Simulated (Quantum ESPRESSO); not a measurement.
# Grüneisen parameters and expansion of CaO (Fm-3m), part 2 of 9

Aim: how the vibrations of CaO shift with volume, and the expansion that follows.

Measurements to reproduce:
- heat capacity C_P per formula unit 42.2 J/mol/K and bulk modulus 113 GPa near room temperature (given in “High-Throughput Prediction of Finite-Temperature Properties using the Quasi-Harmonic Approximation”, 2016, arXiv:1603.06924)

Quantum ESPRESSO 7.5; DFT PBE, scalar-relativistic, plane waves, GBRV ultrasoft pseudopotentials.

So far. Step 2 (Probe on a coarse mesh): The start is under 1.2 GPa at this level and looks like an insulator or semiconductor on this mesh.

## Step 3: Relaxation

The vibrations must be taken about the equilibrium of this functional, not about the starting cell, so the structure is relaxed.

The input, relax.in:

```
&control
   calculation = 'vc-relax'
   prefix = 'x'
   outdir = './tmp'
   pseudo_dir = './pseudo'
   tprnfor = .true.
   tstress = .true.
   forc_conv_thr = 2.0d-05
   etot_conv_thr = 1.0d-07
   nstep = 40
/
&system
   ibrav = 0
   nat = 2
   ntyp = 2
   ecutwfc = 45.0
   ecutrho = 270.0
   occupations = 'fixed'
   nbnd = 10
/
&electrons
   conv_thr = 1.0d-11
   mixing_beta = 0.7
   electron_maxstep = 100
/
&ions
/
&cell
   press_conv_thr = 0.1
/
ATOMIC_SPECIES
 Ca     40.0780  Ca.upf
 O      15.9990  O.upf
CELL_PARAMETERS angstrom
     0.000000000    2.406500000    2.406500000
     2.406500000    0.000000000    2.406500000
     2.406500000    2.406500000    0.000000000
ATOMIC_POSITIONS crystal
 Ca     0.000000000   0.000000000   0.000000000
 O      0.500000000   0.500000000   0.500000000
K_POINTS automatic
 8 8 8 0 0 0
```

Started as:

```console
$ OMP_NUM_THREADS=1 mpirun -n 8 pw.x -nk 8 -in relax.in > relax.out
```

What it wrote:

```text
[banner, memory and clock lines left out]
Program PWSCF v.7.5

     Message from routine setup:
     using ibrav=0 with symmetry is DISCOURAGED, use correct ibrav instead

     G-vector sticks info

     bravais-lattice index     =            0
     lattice parameter (alat)  =       6.4313  a.u.
     unit-cell volume          =     188.0980 (a.u.)^3
     number of atoms/cell      =            2
     number of atomic types    =            2
     number of electrons       =        16.00
     number of Kohn-Sham states=           10
     kinetic-energy cutoff     =      45.0000  Ry
     charge density cutoff     =     270.0000  Ry
     scf convergence threshold =      1.0E-11
     mixing beta               =       0.7000
     number of iterations used =            8  plain     mixing
     energy convergence thresh.=      1.0E-07
     force convergence thresh. =      2.0E-05
     press convergence thresh. =      1.0E-01
     Exchange-correlation= SLA  PW   PBE  PBE
                           (   1   4   3   4   0   0   0)
     nstep                     =           40

     celldm(1)=   6.431314  celldm(2)=   0.000000  celldm(3)=   0.000000
     celldm(4)=   0.000000  celldm(5)=   0.000000  celldm(6)=   0.000000

     crystal axes: (cart. coord. in units of alat)
               a(1) = (   0.000000   0.707107   0.707107 )
               a(2) = (   0.707107   0.000000   0.707107 )
               a(3) = (   0.707107   0.707107   0.000000 )

     reciprocal axes: (cart. coord. in units 2 pi/alat)
               b(1) = ( -0.707107  0.707107  0.707107 )
               b(2) = (  0.707107 -0.707107  0.707107 )
               b(3) = (  0.707107  0.707107 -0.707107 )

     PseudoPot. # 1 for Ca read from file:
     ./pseudo/Ca.upf
     Pseudo is Ultrasoft + core correction, Zval = 10.0
     Using radial grid of  845 points,  6 beta functions with:
                l(1) =   0
                l(2) =   0
                l(3) =   1
                l(4) =   1
                l(5) =   2
                l(6) =   2
     Q(r) pseudized with  8 coefficients,  rinner =    1.500   1.500   1.500
                                                       1.500   1.500

     PseudoPot. # 2 for O  read from file:
     ./pseudo/O.upf
     Pseudo is Ultrasoft + core correction, Zval =  6.0
     Using radial grid of  737 points,  5 beta functions with:
                l(1) =   0
                l(2) =   0
                l(3) =   1
                l(4) =   1
                l(5) =   2
     Q(r) pseudized with  8 coefficients,  rinner =    0.900   0.900   0.900
                                                       0.900   0.900

     atomic species   valence    mass     pseudopotential
     Ca               10.00    40.07800     Ca( 1.00)
     O                 6.00    15.99900     O ( 1.00)

     48 Sym. Ops., with inversion, found

   Cartesian axes

     site n.     atom                  positions (alat units)
         1        Ca     tau(   1) = (   0.0000000   0.0000000   0.0000000  )
         2        O      tau(   2) = (   0.7071068   0.7071068   0.7071068  )

     number of k points=    29
                       cart. coord. in units 2pi/alat
        k(    1) = (   0.0000000   0.0000000   0.0000000), wk =   0.0039062
        k(    2) = (   0.0883883   0.0883883  -0.0883883), wk =   0.0312500
        k(    3) = (   0.1767767   0.1767767  -0.1767767), wk =   0.0312500
        k(    4) = (   0.2651650   0.2651650  -0.2651650), wk =   0.0312500
        k(    5) = (  -0.3535534  -0.3535534   0.3535534), wk =   0.0156250
        k(    6) = (   0.1767767   0.0000000   0.0000000), wk =   0.0234375
        k(    7) = (   0.2651650   0.0883883  -0.0883883), wk =   0.0937500
        k(    8) = (   0.3535534   0.1767767  -0.1767767), wk =   0.0937500
        k(    9) = (  -0.2651650  -0.4419417   0.4419417), wk =   0.0937500
        k(   10) = (  -0.1767767  -0.3535534   0.3535534), wk =   0.0937500
        k(   11) = (  -0.0883883  -0.2651650   0.2651650), wk =   0.0937500
        k(   12) = (   0.0000000  -0.1767767   0.1767767), wk =   0.0468750
        k(   13) = (   0.3535534   0.0000000   0.0000000), wk =   0.0234375
        k(   14) = (   0.4419417   0.0883883  -0.0883883), wk =   0.0937500
        k(   15) = (  -0.1767767  -0.5303301   0.5303301), wk =   0.0937500
        k(   16) = (  -0.0883883  -0.4419417   0.4419417), wk =   0.0937500
[...]
Dense  grid:    14163 G-vectors     FFT dimensions: (  36,  36,  36)

     Smooth grid:     7727 G-vectors     FFT dimensions: (  27,  27,  27)

     Check: negative core charge=   -0.000003

     Initial potential from superposition of free atoms

     starting charge      15.9945, renormalised to      16.0000
     Starting wfcs are   14 randomized atomic wfcs

     per-process dynamical memory:    21.2 Mb

     Self-consistent Calculation

     iteration #  1     ecut=    45.00 Ry     beta= 0.70
     Davidson diagonalization with overlap
     ethr =  1.00E-02,  avg # of iterations =  2.0

     total energy              =    -107.26108602 Ry
     estimated scf accuracy    <       0.49777140 Ry

     iteration #  2     ecut=    45.00 Ry     beta= 0.70
     Davidson diagonalization with overlap
     ethr =  3.11E-03,  avg # of iterations =  3.9

     total energy              =    -107.22953857 Ry
     estimated scf accuracy    <       1.46994943 Ry

     iteration #  3     ecut=    45.00 Ry     beta= 0.70
     Davidson diagonalization with overlap
     ethr =  3.11E-03,  avg # of iterations =  3.0

     total energy              =    -107.51244552 Ry
     estimated scf accuracy    <       0.00927929 Ry

     iteration #  4     ecut=    45.00 Ry     beta= 0.70
     Davidson diagonalization with overlap
     ethr =  5.80E-05,  avg # of iterations =  2.8

     total energy              =    -107.51309318 Ry
     estimated scf accuracy    <       0.00310387 Ry

     iteration #  5     ecut=    45.00 Ry     beta= 0.70
     Davidson diagonalization with overlap
     ethr =  1.94E-05,  avg # of iterations =  2.0

     total energy              =    -107.51370294 Ry
     estimated scf accuracy    <       0.00002119 Ry

     iteration #  6     ecut=    45.00 Ry     beta= 0.70
     Davidson diagonalization with overlap
     ethr =  1.32E-07,  avg # of iterations =  4.1

     total energy              =    -107.51371439 Ry
     estimated scf accuracy    <       0.00000505 Ry

     iteration #  7     ecut=    45.00 Ry     beta= 0.70
     Davidson diagonalization with overlap
     ethr =  3.16E-08,  avg # of iterations =  2.0

     total energy              =    -107.51371527 Ry
[...]
PseudoPot. # 2 for O  read from file:
     ./pseudo/O.upf
     Pseudo is Ultrasoft + core correction, Zval =  6.0
     Using radial grid of  737 points,  5 beta functions with:
                l(1) =   0
                l(2) =   0
                l(3) =   1
                l(4) =   1
                l(5) =   2
     Q(r) pseudized with  8 coefficients,  rinner =    0.900   0.900   0.900
[...]
atomic species   valence    mass     pseudopotential
     Ca               10.00    40.07800     Ca( 1.00)
     O                 6.00    15.99900     O ( 1.00)

     48 Sym. Ops., with inversion, found

   Cartesian axes

     site n.     atom                  positions (alat units)
         1        Ca     tau(   1) = (   0.0000000   0.0000000  -0.0000000  )
         2        O      tau(   2) = (   0.7097421   0.7097421   0.7097421  )

     number of k points=    29
                       cart. coord. in units 2pi/alat
[...]
k(   22) = (   0.3522406   0.1761203   0.0000000), wk =   0.0937500
        k(   23) = (  -0.2641805  -0.4403008   0.6164211), wk =   0.1875000
        k(   24) = (  -0.1761203  -0.3522406   0.5283609), wk =   0.0937500
        k(   25) = (  -0.1761203  -0.5283609   0.7044812), wk =   0.0937500
        k(   26) = (  -0.0880602  -0.4403008   0.6164211), wk =   0.1875000
        k(   27) = (   0.0000000  -0.3522406   0.5283609), wk =   0.0937500
        k(   28) = (  -0.7044812   0.1761203   0.0000000), wk =   0.0468750
        k(   29) = (  -0.7044812   0.3522406   0.0000000), wk =   0.0234375

     Dense  grid:    14211 G-vectors     FFT dimensions: (  36,  36,  36)

     Smooth grid:     7799 G-vectors     FFT dimensions: (  27,  27,  27)

     Check: negative core charge=   -0.000003

     Initial potential from superposition of free atoms

     starting charge      15.9945, renormalised to      16.0000
     Starting wfcs are   14 randomized atomic wfcs

     per-process dynamical memory:    27.2 Mb

     Self-consistent Calculation

[...]
total energy              =    -107.51381402 Ry
[...]
iteration # 13     ecut=    45.00 Ry     beta= 0.70
     Davidson diagonalization with overlap
     ethr =  1.46E-12,  avg # of iterations =  2.0

     total energy              =    -107.51381402 Ry
     estimated scf accuracy    <          6.6E-13 Ry

     iteration # 14     ecut=    45.00 Ry     beta= 0.70
     Davidson diagonalization with overlap
     ethr =  1.00E-13,  avg # of iterations =  2.7

     total energy              =    -107.51381402 Ry
     estimated scf accuracy    <          1.1E-12 Ry

     iteration # 15     ecut=    45.00 Ry     beta= 0.70
     Davidson diagonalization with overlap
     ethr =  1.00E-13,  avg # of iterations =  1.0

     total energy              =    -107.51381402 Ry
     estimated scf accuracy    <          1.1E-12 Ry

     iteration # 16     ecut=    45.00 Ry     beta= 0.70
     Davidson diagonalization with overlap
     ethr =  1.00E-13,  avg # of iterations =  1.0

     total energy              =    -107.51381402 Ry
     estimated scf accuracy    <          5.0E-13 Ry

     iteration # 17     ecut=    45.00 Ry     beta= 0.70
     Davidson diagonalization with overlap
     ethr =  1.00E-13,  avg # of iterations =  1.0

     total energy              =    -107.51381402 Ry
     estimated scf accuracy    <          1.1E-12 Ry

     iteration # 18     ecut=    45.00 Ry     beta= 0.70
     Davidson diagonalization with overlap
     ethr =  1.00E-13,  avg # of iterations =  1.0

     total energy              =    -107.51381402 Ry
     estimated scf accuracy    <          3.2E-13 Ry

     iteration # 19     ecut=    45.00 Ry     beta= 0.70
     Davidson diagonalization with overlap
     ethr =  1.00E-13,  avg # of iterations =  1.0

     total energy              =    -107.51381402 Ry
     estimated scf accuracy    <          2.1E-13 Ry

     iteration # 20     ecut=    45.00 Ry     beta= 0.70
     Davidson diagonalization with overlap
     ethr =  1.00E-13,  avg # of iterations =  1.0

     End of self-consistent calculation

          k = 0.0000 0.0000 0.0000 (   941 PWs)   bands (ev):

[...]
k = 0.0881 0.0881-0.0881 (   953 PWs)   bands (ev):

[...]
k = 0.1761 0.1761-0.1761 (   959 PWs)   bands (ev):

[...]
k = 0.2642 0.2642-0.2642 (   966 PWs)   bands (ev):

[...]
k = 0.1761 0.0000 0.0000 (   949 PWs)   bands (ev):

[...]
k = 0.2642 0.0881-0.0881 (   960 PWs)   bands (ev):

[...]
k = 0.3522 0.1761-0.1761 (   964 PWs)   bands (ev):

[...]
k = 0.3522 0.0000 0.0000 (   982 PWs)   bands (ev):

[...]
k = 0.4403 0.0881-0.0881 (   978 PWs)   bands (ev):

[...]
k =-0.1761-0.5284 0.5284 (   971 PWs)   bands (ev):

[...]
k =-0.0881-0.4403 0.4403 (   972 PWs)   bands (ev):

[...]
k =-0.0000-0.3522 0.3522 (   975 PWs)   bands (ev):

[...]
k = 0.5284-0.0000 0.0000 (   974 PWs)   bands (ev):

[...]
k =-0.0881-0.6164 0.6164 (   972 PWs)   bands (ev):

[...]
k = 0.0000-0.5284 0.5284 (   967 PWs)   bands (ev):

[...]
k =-0.7045 0.0000 0.0000 (   982 PWs)   bands (ev):

[...]
k = 0.3522 0.1761 0.0000 (   971 PWs)   bands (ev):

   -30.0221 -11.4884 -11.0172 -10.9268  -7.1666   5.8286   6.8579   7.1049
    12.9789  14.6280

          k =-0.2642-0.4403 0.6164 (   971 PWs)   bands (ev):

   -29.9951 -11.6336 -11.0783 -10.9617  -7.0273   5.6467   6.5735   6.7858
    13.4668  15.0311

          k =-0.1761-0.3522 0.5284 (   972 PWs)   bands (ev):

   -29.9839 -11.6925 -11.0925 -10.9853  -6.9737   5.5950   6.5061   6.5864
    14.3142  14.3924

          k =-0.1761-0.5284 0.7045 (   977 PWs)   bands (ev):

   -29.9848 -11.4912 -11.1006 -11.0541  -7.2797   6.0004   6.8207   6.9811
    12.3314  15.3595

          k =-0.0881-0.4403 0.6164 (   974 PWs)   bands (ev):

   -29.9736 -11.4645 -11.2152 -11.0780  -7.2118   6.1423   6.5153   6.7505
    13.1093  14.9260

          k = 0.0000-0.3522 0.5284 (   976 PWs)   bands (ev):

   -29.9779 -11.5261 -11.2193 -11.0250  -7.1060   5.9016   6.5954   6.6012
    14.0257  14.2288

          k =-0.7045 0.1761 0.0000 (   972 PWs)   bands (ev):

   -29.9696 -11.3845 -11.1749 -11.1351  -7.4179   6.3550   6.7767   6.9547
    12.0917  15.8448

          k =-0.7045 0.3522 0.0000 (   952 PWs)   bands (ev):

   -29.9692 -11.2607 -11.2607 -11.2605  -7.2422   6.3587   6.5577   6.5577
    13.8934  13.8934

     highest occupied, lowest unoccupied level (ev):     7.6129   11.2776

!    total energy              =    -107.51381402 Ry
     estimated scf accuracy    <          7.7E-16 Ry

     The total energy is the sum of the following terms:
     one-electron contribution =     -26.60796261 Ry
     hartree contribution      =      21.10777060 Ry
     xc contribution           =     -19.38717486 Ry
     ewald contribution        =     -82.62644715 Ry

     convergence has been achieved in  20 iterations

     Forces acting on atoms (cartesian axes, Ry/au):

     atom    1 type  1   force =    -0.00000000   -0.00000000    0.00000000
     atom    2 type  2   force =    -0.00000000    0.00000000    0.00000000

     Total force =     0.000000     Total SCF correction =     0.000000

     Computing stress (Cartesian axis) and pressure

          total   stress  (Ry/bohr**3)                   (kbar)     P=       -0.04
  -0.00000027   0.00000000   0.00000000           -0.04        0.00        0.00
  -0.00000000  -0.00000027   0.00000000           -0.00       -0.04        0.00
   0.00000000   0.00000000  -0.00000027            0.00        0.00       -0.04

     XML data file, charge density, pseudopotentials, collected wavefunctions
```

Run time: 8.6 s. Hardware: 8 MPI ranks of Arm Neoverse V1, shared host; 68 s of CPU time.

The steps of the relaxation:

```
step  energy less that of the first step (eV)  largest force (eV/Å)  volume (Å³)
   1                                   0.0000                0.0000        27.87
   2                                  -0.0009                0.0000        28.04
   3                                  -0.0012                0.0000        28.18
   4                                  -0.0012                0.0000        28.19
   5                                  -0.0013                0.0000        28.19
```

```
conventional cell, symmetrised  before  after  change
                         a (Å)   4.813  4.831  +0.4 %
                         b (Å)   4.813  4.831  +0.4 %
                         c (Å)   4.813  4.831  +0.4 %
              volume (Å³/atom)   13.94  14.09  +1.1 %
```

Final coordinates:

```xyz
2
Lattice="0.0000 2.4155 2.4155 2.4155 0.0000 2.4155 2.4155 2.4155 0.0000" Properties=species:S:1:pos:R:3 pbc="T T T"
Ca    0.0000    0.0000    0.0000
O     2.4155    2.4155    2.4155
```

Numbers from this step:

| Property | Result |
| --- | --- |
| volume per atom | 14.09 Å³ |
| pressure | -0.004 GPa |
| gap on the k-mesh | 3.665 eV |

After the last step pw.x solved the final cell once more on a basis chosen for it, which moves the energy without moving the atoms.

(Continued in part 3 of 9.)

[Logs are printed without paths, hosts, clocks, repeated set-up lines and the standing remarks that a program may print on its own settings, such as how far it seeks lower states.]

[Hosts, paths, dates, database ids (printed as entryN), source tags and the programs' standing remarks are cut or masked in the printed files.]

[A step with changed settings may run another functional than the one named; its input shows which.]

[Of the runs on displaced cells, only some may be shown.]
